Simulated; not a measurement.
## Be2C (Fm-3m): the host for defect calculations

Aim: the runs on the perfect crystal Be2C (Fm-3m) that a defect calculation needs first.

Method: plane-wave PAW DFT, LDA; relaxation of the host's cell and atoms; PAW set soft_1, in the first sound run; inputs show where later runs differ.

## Step 1: The structure

The structure is cubic, space group Fm-3m (No. 225). Conventional cell: a = 4.325 Å, b = 4.325 Å, c = 4.325 Å, α = 90.00°, β = 90.00°, γ = 90.00°. Nearest to Be lie 4 C at 1.87 Å. Nearest to C lie 8 Be at 1.87 Å. Farther neighbours are not listed.

## Step 2: Host cell relaxation

Cell and atoms are relaxed together, until forces and stress fall under their thresholds.

Contents of cell/input.yaml:

```yaml
crystal:
  lattice:
    - [0.0, 2.162256, 2.162256]
    - [2.162256, 0.0, 2.162256]
    - [2.162256, 2.162256, 0.0]
  atoms:
    - { symbol: Be, position: [0.75, 0.75, 0.75] }
    - { symbol: Be, position: [0.25, 0.25, 0.25] }
    - { symbol: C, position: [0.0, 0.0, 0.0] }
basis:
  ecutwfc: 420
  xc_grid: 2
hamiltonian:
  xc: lda
  pseudopotentials: { kind: paw, paw: { folder: soft_1 }, xc_functional: pbe }
kpoints:
  mp_grid: { grid: [11, 11, 11] }
scf:
  occupations: { method: fixed }
  max_iter: 100
relax:
  f_tol: 0.005
  max_steps: 60
  cell: {}
output:
  forces: true
  stress: true
checkpoint:
  write: "../cell.run"
  compress: false
  write_wavefunctions: false
  write_every: 100000
```

Run with:

```
$ dft run input.yaml --threads 4 --pin off --max-ram 15073MiB --backend cpu --events-out ev --progress --plain --runs-dir out
```

Numbers of over 12 decimals in the logs are rounded to 6 here.

Output:

```text
[... repeated set-up lines and file paths are left out, and long positions are rounded to six places ...]
Engine: dft, aarch64-unknown-linux-gnu
Pseudopotentials: kind: paw
Pseudopotential: Be, paw, valence charge 2, recommended cutoff 420 eV (normal), soft_1/Be.paw
Pseudopotential: C, paw, valence charge 4, recommended cutoff 420 eV (normal), soft_1/C.paw
Functional definition: SPW92
  exchange = slater_x
  correlation = pw_c
Crystal: 3 atoms, lattice volume = 20.219 Å³
Basis set: ecut = 420 eV, 411 PW (Γ), exchange–correlation on 48×48×48 points (8 copies of the dense FFT grid, shifted against one another)
Bands: 8, of which v1, the nominal top of the filled ones, is band 4 counted from 1 (3 counted from 0)
Symmetry: 48 space group operations
Space group: Fm-3m (ITA 225), of the structure as read, at distance tolerance 2.7e-5 Å
k-points: 56 of 1331
Non-local potential: Be, projectors of the file, l = 0: 2, l = 1: 2, l = 2: 1
Non-local potential: C, projectors of the file, l = 0: 2, l = 1: 2, l = 2: 1
PAW form: soft (Blöchl's): semilocal exchange-correlation on the pseudo side does not see the compensation charge
PAW frozen core: Be, regenerated for the run's functional, and the local potential with it (the file was generated under x = pbe(κ = 0.804, μ = 0.219515), c = pbe(β = 0.066725))
PAW frozen core: C, regenerated for the run's functional, and the local potential with it (the file was generated under x = pbe(κ = 0.804, μ = 0.219515), c = pbe(β = 0.066725))
PAW one-centre angular grid: Be, 110 points (default); XC on 64 Gauss nodes
PAW one-centre angular grid: C, 110 points (default); XC on 64 Gauss nodes
Initial density: superposition of atomic densities (chi_scale 0.1, normalization cell, long waves kept (reshape's long-wave potential 0.00 eV rms))
Initial wavefunctions: pseudopotential atomic-orbital guess
Functional: x = slater, c = lda
SCF iter   1: F=—  HF=-421.066104 eV  |F-HF|=—  |Δ(HF+E_count)|=         —  Δρ=9.28e-2  dr2=2.32e0  ethr=3.10e-3  ⟨swp⟩=4.7  Hψ=2980  notcnv=0  defer=38
preconditioner: auto → none  [insulator: Δε(μ)=2.598 eV  Ē_g=14.308 eV  n_scr=0 (ndim 8)  ℏωp=23.4 eV  f_vac=0.000  ε∞_Penn≈3.7]
SCF iter   2: F=—  HF=-420.394366 eV  |F-HF|=—  |Δ(HF+E_count)|=   6.72e-1  Δρ=3.67e-2  dr2=1.99e-1  ethr=3.10e-3  ⟨swp⟩=2.0  Hψ=1303  notcnv=0  defer=25
SCF iter   3: F=—  HF=-420.344969 eV  |F-HF|=—  |Δ(HF+E_count)|=   4.94e-2  Δρ=1.27e-2  dr2=2.56e-2  ethr=2.49e-3  ⟨swp⟩=2.6  Hψ=719  notcnv=0  defer=107
SCF iter   4: F=—  HF=-420.341755 eV  |F-HF|=—  |Δ(HF+E_count)|=   3.21e-3  Δρ=1.30e-3  dr2=3.11e-4  ethr=3.20e-4  ⟨swp⟩=1.9  Hψ=519  notcnv=0  defer=109
SCF iter   5: F=—  HF=-420.341768 eV  |F-HF|=—  |Δ(HF+E_count)|=   1.30e-5  Δρ=1.10e-4  dr2=1.44e-6  ethr=3.89e-6  ⟨swp⟩=1.8  Hψ=576  notcnv=0  defer=86
SCF iter   6: F=—  HF=-420.341769 eV  |F-HF|=—  |Δ(HF+E_count)|=   5.79e-7  Δρ=9.84e-6  dr2=1.48e-8  ethr=1.25e-9  ⟨swp⟩=4.0  Hψ=1345  notcnv=0
SCF iter   7: F=-420.341769 eV  HF=-420.341769 eV  |F-HF|=1.09e-10  |Δ(HF+E_count)|=   4.70e-9  Δρ=1.11e-6  dr2=1.56e-10  ethr=1.85e-10  ⟨swp⟩=1.6  Hψ=1358  notcnv=0
SCF 1 converged in 7 iterations: F = -420.341769 eV  dr2 = 1.56e-10
  greatest PAW one-centre occupation: 0.617 electrons in one spin orbital (limit 2), on the C atom at site 2 (counted from 0), in its partial waves of l = 0
relax step   1: F+E_penalty+E_count = -420.34176877 eV  Δ(F+E_penalty+E_count) = +0.000e0 eV  max|allowed force component| = 4.009e-17 eV/Å  Δτ_max = 0.0000 Å  P = -8.029 GPa  Ω = 20.219 Å³  (7 SCF iters, dr2 threshold 1.00e-7 eV, accepted)
[... the SCF cycles and remarks between the steps are left out from here to the last step ...]
relax step   2: F+E_penalty+E_count = -420.35632914 eV  Δ(F+E_penalty+E_count) = -1.456e-2 eV  max|allowed force component| = 5.860e-17 eV/Å  Δτ_max = 0.0000 Å  P = -4.510 GPa  Ω = 19.860 Å³  energy of the carried Pulay correction = +4.766e-4 eV  (4 SCF iters, dr2 threshold 3.00e-7 eV, accepted)
relax step   3: F+E_penalty+E_count = -420.36292852 eV  Δ(F+E_penalty+E_count) = -6.599e-3 eV  max|allowed force component| = 5.782e-17 eV/Å  Δτ_max = 0.0000 Å  P = +0.232 GPa  Ω = 19.419 Å³  energy of the carried Pulay correction = +1.075e-3 eV  (5 SCF iters, dr2 threshold 3.00e-7 eV, accepted)
relax step   4: F+E_penalty+E_count = -420.36291446 eV  Δ(F+E_penalty+E_count) = +1.407e-5 eV  max|allowed force component| = 7.710e-17 eV/Å  Δτ_max = 0.0000 Å  P = -0.006 GPa  Ω = 19.440 Å³  energy of the carried Pulay correction = +1.046e-3 eV  (3 SCF iters, dr2 threshold 1.35e-7 eV, accepted)
relax step   5: F+E_penalty+E_count = -420.36208180 eV  Δ(F+E_penalty+E_count) = +8.327e-4 eV  max|allowed force component| = 6.168e-17 eV/Å  Δτ_max = 0.0000 Å  P = -0.082 GPa  Ω = 19.440 Å³  stress off target by 8.21e-2 GPa  SCF on the basis re-selected at this cell (its energy is not comparable with the rows above)  (5 SCF iters)
relax step   6: F+E_penalty+E_count = -420.36209363 eV  Δ(F+E_penalty+E_count) = -1.183e-5 eV  max|allowed force component| = 1.203e-16 eV/Å  Δτ_max = 0.0000 Å  P = -0.000 GPa  Ω = 19.432 Å³  energy of the carried Pulay correction = +9.960e-6 eV  (3 SCF iters, dr2 threshold 1.68e-8 eV, accepted)
iter 1 solved again at ethr=1.50e-8 eV; its pass at ethr=3.10e-3 eV (dr2=1.20e-6 eV) is discarded
SCF iter   1: F=—  HF=-420.362064 eV  |F-HF|=—  |Δ(HF+E_count)|=         —  Δρ=7.87e-6  dr2=8.17e-9  ethr=1.50e-8  ⟨swp⟩=2.9  Hψ=4262  notcnv=0  defer=105
SCF iter   2: F=—  HF=-420.362064 eV  |F-HF|=—  |Δ(HF+E_count)|=   1.79e-9  Δρ=3.84e-6  dr2=1.86e-9  ethr=1.02e-10  ⟨swp⟩=1.5  Hψ=490  notcnv=0  defer=105
SCF iter   3: F=—  HF=-420.362064 eV  |F-HF|=—  |Δ(HF+E_count)|=  1.83e-10  Δρ=4.98e-7  dr2=4.58e-11  ethr=2.33e-11  ⟨swp⟩=2.0  Hψ=623  notcnv=0  defer=105
SCF iter   4: F=-420.362064 eV  HF=-420.362064 eV  |F-HF|=4.55e-13  |Δ(HF+E_count)|=  1.53e-11  Δρ=1.34e-7  dr2=1.71e-12  ethr=1.00e-12  ⟨swp⟩=5.0  Hψ=1518  notcnv=0
SCF 7 converged in 4 iterations: F = -420.362064 eV  dr2 = 1.71e-12
relax step   7: F+E_penalty+E_count = -420.36206380 eV  Δ(F+E_penalty+E_count) = +2.983e-5 eV  max|allowed force component| = 4.009e-17 eV/Å  Δτ_max = 0.0000 Å  P = -0.000 GPa  Ω = 19.432 Å³  stress off target by 4.16e-4 GPa  SCF on the basis re-selected at this cell (its energy is not comparable with the rows above)  (4 SCF iters)
basis re-selected at this cell: Δ(F+E_penalty+E_count) = +2.983e-5 eV, ΔP = -0.000 GPa vs the last step (what re-selecting the basis moved, of the pressure what is left beyond the Pulay correction that the steps carried, after the strain that the cell walked [...]
SCF converged after 4 iterations
Free energy (F): -420.362064 eV
Harris-Foulkes:  -420.362064 eV  (|F-HF|=4.55e-13)
Internal energy: -420.362064 eV  (E = F + TS)
E sigma→0 (E₀):  -420.362064 eV
Fermi energy:    9.864594 eV
--- Per-component energies (eV) ---
  E_band       = 26.534821
  E_kinetic    = 136.262038
  E_local      = -80.096186  (includes V_loc(G=0)·N_el)
  E_nonlocal   = 31.990044
  E_hartree    = 26.550506
  E_xc         = -89.686709
  E_vxc        = -102.588165  (∫ρ·V_xc dr)
  E_paw        = -201.868512  (= ΣΔE_a)
  E_vpaw       = -12.133928  (= ΣTr[D̂ρ^β])
  E_aug_tail   = 0.000013  (compensation charges beyond the density's cutoff)
  E_ewald      = -243.636664
  E_core_change = 0.123407  (= ΣΔE_core)
  E_smearing   = -0.000000  (= −TS)
  E_closure    = 0.000000  (closes the sum)
  Σ components = -420.362064   (vs F -420.362064, Δ=0.00e0)
--- Forces (eV/Å), atoms counted from 1 ---
  atom   1  Be     0.00000000     0.00000000     0.00000000
  atom   2  Be    -0.00000000    -0.00000000     0.00000000
  atom   3  C      0.00000000    -0.00000000     0.00000000
  max |Σ_I F_I| component: 3.47e-17 eV/Å
--- Stress (GPa, compression-positive) ---
       -0.000416      -0.000000      -0.000000
       -0.000000      -0.000416      -0.000000
       -0.000000      -0.000000      -0.000416
  P = ⅓ Tr σ = -0.0004 GPa (-0.004 kbar)
--- Relaxed structure (5 steps of the walk, 5 accepted, 2 SCFs on fresh bases) ---
  F+E_penalty+E_count = -420.36206380 eV   max|allowed force component| = 4.009e-17 eV/Å   (the final SCF, on the basis selected at the relaxed cell)
  cell:  # Å, volume = 19.4325 Å³
    - [0, 2.133860, 2.133860]
    - [2.133860, 0, 2.133860]
    - [2.133860, 2.133860, 0]
  atoms:
    - { symbol: Be, position: [0.750000, 0.750000, 0.750000] }
    - { symbol: Be, position: [0.25, 0.25, 0.25] }
    - { symbol: C, position: [0, 0, 0] }
```

Run time: 2.1 s. Hardware: 4 threads of Arm Neoverse V2, shared host; peak memory 0.26 GiB.

Relaxation path:

| step | energy less that of the first step (eV) | largest force component (eV/Å) | pressure (GPa) | volume (Å³) |
| --- | --- | --- | --- | --- |
| 1 | 0.0000 | 0.0000 | -8.03 | 20.22 |
| 2 | -0.0146 | 0.0000 | -4.51 | 19.86 |
| 3 | -0.0212 | 0.0000 | 0.23 | 19.42 |
| 4 | -0.0211 | 0.0000 | -0.01 | 19.44 |
| 5 | -0.0203 | 0.0000 | -0.08 | 19.44 |
| 6 | -0.0203 | 0.0000 | 0.00 | 19.43 |
| 7* | -0.0203 | 0.0000 | 0.00 | 19.43 |

Relaxation steps marked * repeat the geometry before them on a plane-wave basis chosen anew for their cell, so energy and pressure can jump there. The log counts 2 steps on a newly chosen plane-wave basis, not all of them marked here; energy and pressure can jump at such steps.

Forces are held to the 48 operations that the run works with; a distortion that breaks them can't arise in this run.

| conventional cell, symmetrised | before | after | change |
| --- | --- | --- | --- |
| a (Å) | 4.325 | 4.268 | -1.3 % |
| b (Å) | 4.325 | 4.268 | -1.3 % |
| c (Å) | 4.325 | 4.268 | -1.3 % |
| volume (Å³/atom) | 6.74 | 6.48 | -3.9 % |

Final coordinates:

```xyz
3
Lattice="0.0000 2.1339 2.1339 2.1339 0.0000 2.1339 2.1339 2.1339 0.0000" Properties=species:S:1:pos:R:3 pbc="T T T"
Be    3.2008    3.2008    3.2008
Be    1.0669    1.0669    1.0669
C     0.0000    0.0000    0.0000
```

This step gave:

```yaml
pressure: -4.16e-4 GPa
```

The relaxation ends with a pressure of 0.00 GPa.

## Step 3: Dielectric tensors of the host

The response to a uniform electric field gives the electronic dielectric tensor.

This step: plane-wave PAW DFPT, PBEsol; dielectric tensors, Born charges and zone-centre modes of the host; PAW set soft_1.

Contents of eps/input.yaml:

```yaml
crystal:
  lattice:
    - [0.0, 2.13386034, 2.13386034]
    - [2.13386034, 0.0, 2.13386034]
    - [2.13386034, 2.13386034, 0.0]
  atoms:
    - { symbol: Be, position: [0.75, 0.75, 0.75] }
    - { symbol: Be, position: [0.25, 0.25, 0.25] }
    - { symbol: C, position: [0.0, 0.0, 0.0] }
basis:
  ecutwfc: 420
hamiltonian:
  xc: pbesol
  pseudopotentials: { kind: paw, paw: { folder: soft_1 }, xc_functional: pbe }
kpoints:
  mp_grid: { grid: [10, 10, 10] }
scf:
  occupations: { method: fixed }
  max_iter: 100
phonons:
  method: dfpt
  dielectric: true
  rigid_motions: translations
```

Output:

```text
[...]
Crystal: 3 atoms, lattice volume = 19.432 Å³
Basis set: ecut = 420 eV, 339 PW (Γ), exchange–correlation on 48×48×48 points (8 copies of the dense FFT grid, shifted against one another)
Bands: 8, of which v1, the nominal top of the filled ones, is band 4 counted from 1 (3 counted from 0)
Symmetry: 48 space group operations
k-points: 171 of 1000 (irreducible under 4 space group operations, time reversal used)
[...]
SCF iter   1: F=—  HF=-428.865236 eV  |F-HF|=—  |Δ(HF+E_count)|=         —  Δρ=9.28e-2  dr2=2.19e0  ethr=3.10e-3  ⟨swp⟩=4.9  Hψ=8960  notcnv=0  defer=139
[...]
SCF iter   8: F=-428.162825 eV  HF=-428.162825 eV  |F-HF|=1.14e-13  |Δ(HF+E_count)|=  5.65e-11  Δρ=9.36e-8  dr2=4.04e-13  ethr=1.25e-12  ⟨swp⟩=5.4  Hψ=5282  notcnv=0
SCF 1 converged in 8 iterations: F = -428.162825 eV  dr2 = 4.04e-13
[...]
NSCF: frozen V_eff on 8 k-points
DFPT response loops at Γ: preconditioner auto → none (the input reference at scf.mixing.eps_inf says where Resta's filter doesn't serve); β = 0.50; Broyden in place of MSR1
── the response to a field inside a basis, on 10×10×10 k-points: an SCF that follows is theirs, and a resumed run solves both again ──
Bands: 5, of which v1, the nominal top of the filled ones, is band 4 counted from 1 (3 counted from 0)
k-points: 110 of 1000 (irreducible under 12 space group operations)
[...]
Eigensolver: Dense (110 Hₖ)
SCF iter   1: F=—  HF=-428.163228 eV  |F-HF|=—  |Δ(HF+E_count)|=         —  Δρ=1.82e-4  dr2=8.57e-7  ethr=1.00e-1
[...]
SCF iter   3: F=-428.163229 eV  HF=-428.163229 eV  |F-HF|=3.56e-8  |Δ(HF+E_count)|=   3.28e-7  Δρ=1.84e-5  dr2=5.15e-8  ethr=2.75e-9
SCF 1 converged in 3 iterations: F = -428.163229 eV  dr2 = 5.15e-8
[...]
SCF converged after 8 iterations
Free energy (F): -428.162825 eV
[...]
Internal energy: -428.162825 eV  (E = F + TS)
E sigma→0 (E₀):  -428.162825 eV
Fermi energy:    10.046919 eV
[...]
--- Band table (eV; the first three rows and the last of 171) ---
[...]
[... further k-points left out ...]
--- Phonons (Γ-DFPT): 2 representative perturbations + reference, on 171 of 1000 k-points (Σ response iterations 7) ---
  k mesh reduced under 4 symmetry operations, with k and −k counted as one. Each operation leaves every solved perturbation unchanged. A smaller set is not considered because the run solves the response to a homogeneous field
  ASR residual: 4.474e-5 → 0.000e0 eV/Å²; symmetrization residual: 4.390e-8 eV/Å²
  ASR residual per site (eV/Å²): 8.01e-7 8.01e-7 4.47e-5
  Γ frequencies (cm⁻¹): 0.00 0.00 0.00 689.29 689.29 689.29 733.76 733.76 733.76
  ε∞ (high-frequency dielectric tensor):
        6.908600    -0.000000    -0.000000
       -0.000000     6.908600    -0.000000
       -0.000000    -0.000000     6.908600
  ε⁰ (static dielectric tensor: ions relaxed, cell fixed):
       13.687211     0.000000    -0.000000
        0.000000    13.687211     0.000000
       -0.000000     0.000000    13.687211
  ε⁰ − ε∞ (ionic part):
        6.778611     0.000000    -0.000000
        0.000000     6.778611     0.000000
       -0.000000     0.000000     6.778611
  softest optical mode at Γ: 689.29 cm⁻¹; the repairs (sum rule, projections) moved no ω² at Γ by more than (1.01 cm⁻¹)²
  Born effective charges Z* (e; rows j = field, columns β = displacement):
    site 0:
         1.51390    0.00000   -0.00000
         0.00000    1.51390   -0.00000
        -0.00000    0.00000    1.51390
    site 1:
         1.51390   -0.00000   -0.00000
         0.00000    1.51390    0.00000
        -0.00000   -0.00000    1.51390
    site 2:
        -3.02781    0.00000    0.00000
        -0.00000   -3.02781    0.00000
         0.00000    0.00000   -3.02781
  Z* charge neutrality: 8.241e-4 e pre-enforcement
  solved inside a basis spanned on kpoints, on 10×10×10 k-points, its susceptibility summed on 14×14×14: ε∞ is read to err by 2.0e-2, Z* by 1.0e-2 e (field_mesh: kpoints solves on kpoints); Z* is corrected for what the basis lacks
  optical modes at Γ without the LO–TO term, one row a degenerate level:
      ω (cm⁻¹)  modes    IR ((D/Å)²/amu)
        689.29      3            88.0305
        733.76      3             0.0000
  optical modes at Γ + LO–TO along q̂ = [1.0000, 0.0000, 0.0000]:
      ω (cm⁻¹)  modes    IR ((D/Å)²/amu)
        689.29      2            58.6870
        733.76      3             0.0000
        970.21      1            29.3435
  optical modes at Γ + LO–TO along q̂ = [0.0000, 1.0000, 0.0000]:
      ω (cm⁻¹)  modes    IR ((D/Å)²/amu)
        689.29      2            58.6870
        733.76      3             0.0000
        970.21      1            29.3435
  optical modes at Γ + LO–TO along q̂ = [0.0000, 0.0000, 1.0000]:
      ω (cm⁻¹)  modes    IR ((D/Å)²/amu)
        689.29      2            58.6870
        733.76      3             0.0000
        970.21      1            29.3435
```

Wall time 5.9 s (4 threads); peak memory 0.42 GiB.

Reading the cycles: dr2 is the Hartree energy of the density residual (eV), the measure of convergence; HF is the Harris–Foulkes estimate of the energy, which meets the free energy F at convergence.

Electronic dielectric tensor:

```
6.91 0.00 0.00
0.00 6.91 0.00
0.00 0.00 6.91
```

Static dielectric tensor:

```
13.69  0.00  0.00
 0.00 13.69  0.00
 0.00  0.00 13.69
```

The electronic dielectric tensor is isotropic, 6.91. The static dielectric tensor is isotropic, 13.69.

## Step 4: Primitive cell on a dense mesh

A dense mesh gives the host's converged energy, against which the supercell's sampling is tested.

This step: plane-wave PAW DFT, LDA; single point of the host's primitive cell on a dense mesh; PAW set soft_1.

Contents of dense/input.yaml:

```yaml
crystal:
  lattice:
    - [0.0, 2.13386034, 2.13386034]
    - [2.13386034, 0.0, 2.13386034]
    - [2.13386034, 2.13386034, 0.0]
  atoms:
    - { symbol: Be, position: [0.75, 0.75, 0.75] }
    - { symbol: Be, position: [0.25, 0.25, 0.25] }
    - { symbol: C, position: [0.0, 0.0, 0.0] }
basis:
  ecutwfc: 420
  xc_grid: 2
hamiltonian:
  xc: lda
  pseudopotentials: { kind: paw, paw: { folder: soft_1 }, xc_functional: pbe }
kpoints:
  mp_grid: { grid: [11, 11, 11] }
scf:
  occupations: { method: fermi_dirac, width: 0.01 }
  max_iter: 80
```

Output:

```text
[...]
Crystal: 3 atoms, lattice volume = 19.432 Å³
Basis set: ecut = 420 eV, 339 PW (Γ), exchange–correlation on 48×48×48 points (8 copies of the dense FFT grid, shifted against one another)
Bands: 8, of which v1, the nominal top of the filled ones, is band 4 counted from 1 (3 counted from 0)
Symmetry: 48 space group operations
[...]
k-points: 56 of 1331
[...]
SCF iter   1: F=—  HF=-421.127022 eV  |F-HF|=—  |Δ(HF+E_count)|=         —  Δρ=9.77e-2  dr2=2.42e0  ethr=3.10e-3  ⟨swp⟩=5.8  Hψ=3308  notcnv=0
[...]
SCF iter   7: F=-420.362064 eV  HF=-420.362064 eV  |F-HF|=3.59e-11  |Δ(HF+E_count)|=  5.80e-10  Δρ=7.94e-7  dr2=6.24e-11  ethr=9.12e-11  ⟨swp⟩=1.0  Hψ=1311  notcnv=0
SCF 1 converged in 7 iterations: F = -420.362064 eV  dr2 = 6.24e-11
[...]
SCF converged after 7 iterations
Free energy (F): -420.362064 eV
[...]
Internal energy: -420.362064 eV  (E = F + TS)
E sigma→0 (E₀):  -420.362064 eV
Fermi energy:    10.512906 eV
[...]
```

Elapsed: 0.32 s, on 4 threads; peak memory 0.23 GiB.

(Part 1 of 2 ends here.)

[Logs are printed without paths, hosts, clocks, repeated set-up lines and the standing remarks that a program may print on its own settings, such as how far it seeks lower states.]

[Hosts, paths, dates, database ids (printed as entryN), source tags and the programs' standing remarks are cut or masked in the printed files.]

[Runs of the host that timed out are not shown.]

[For some hosts the program warned that the k-mesh of the response run may be too coarse for force constants and the static dielectric constant; such warnings are not always shown.]
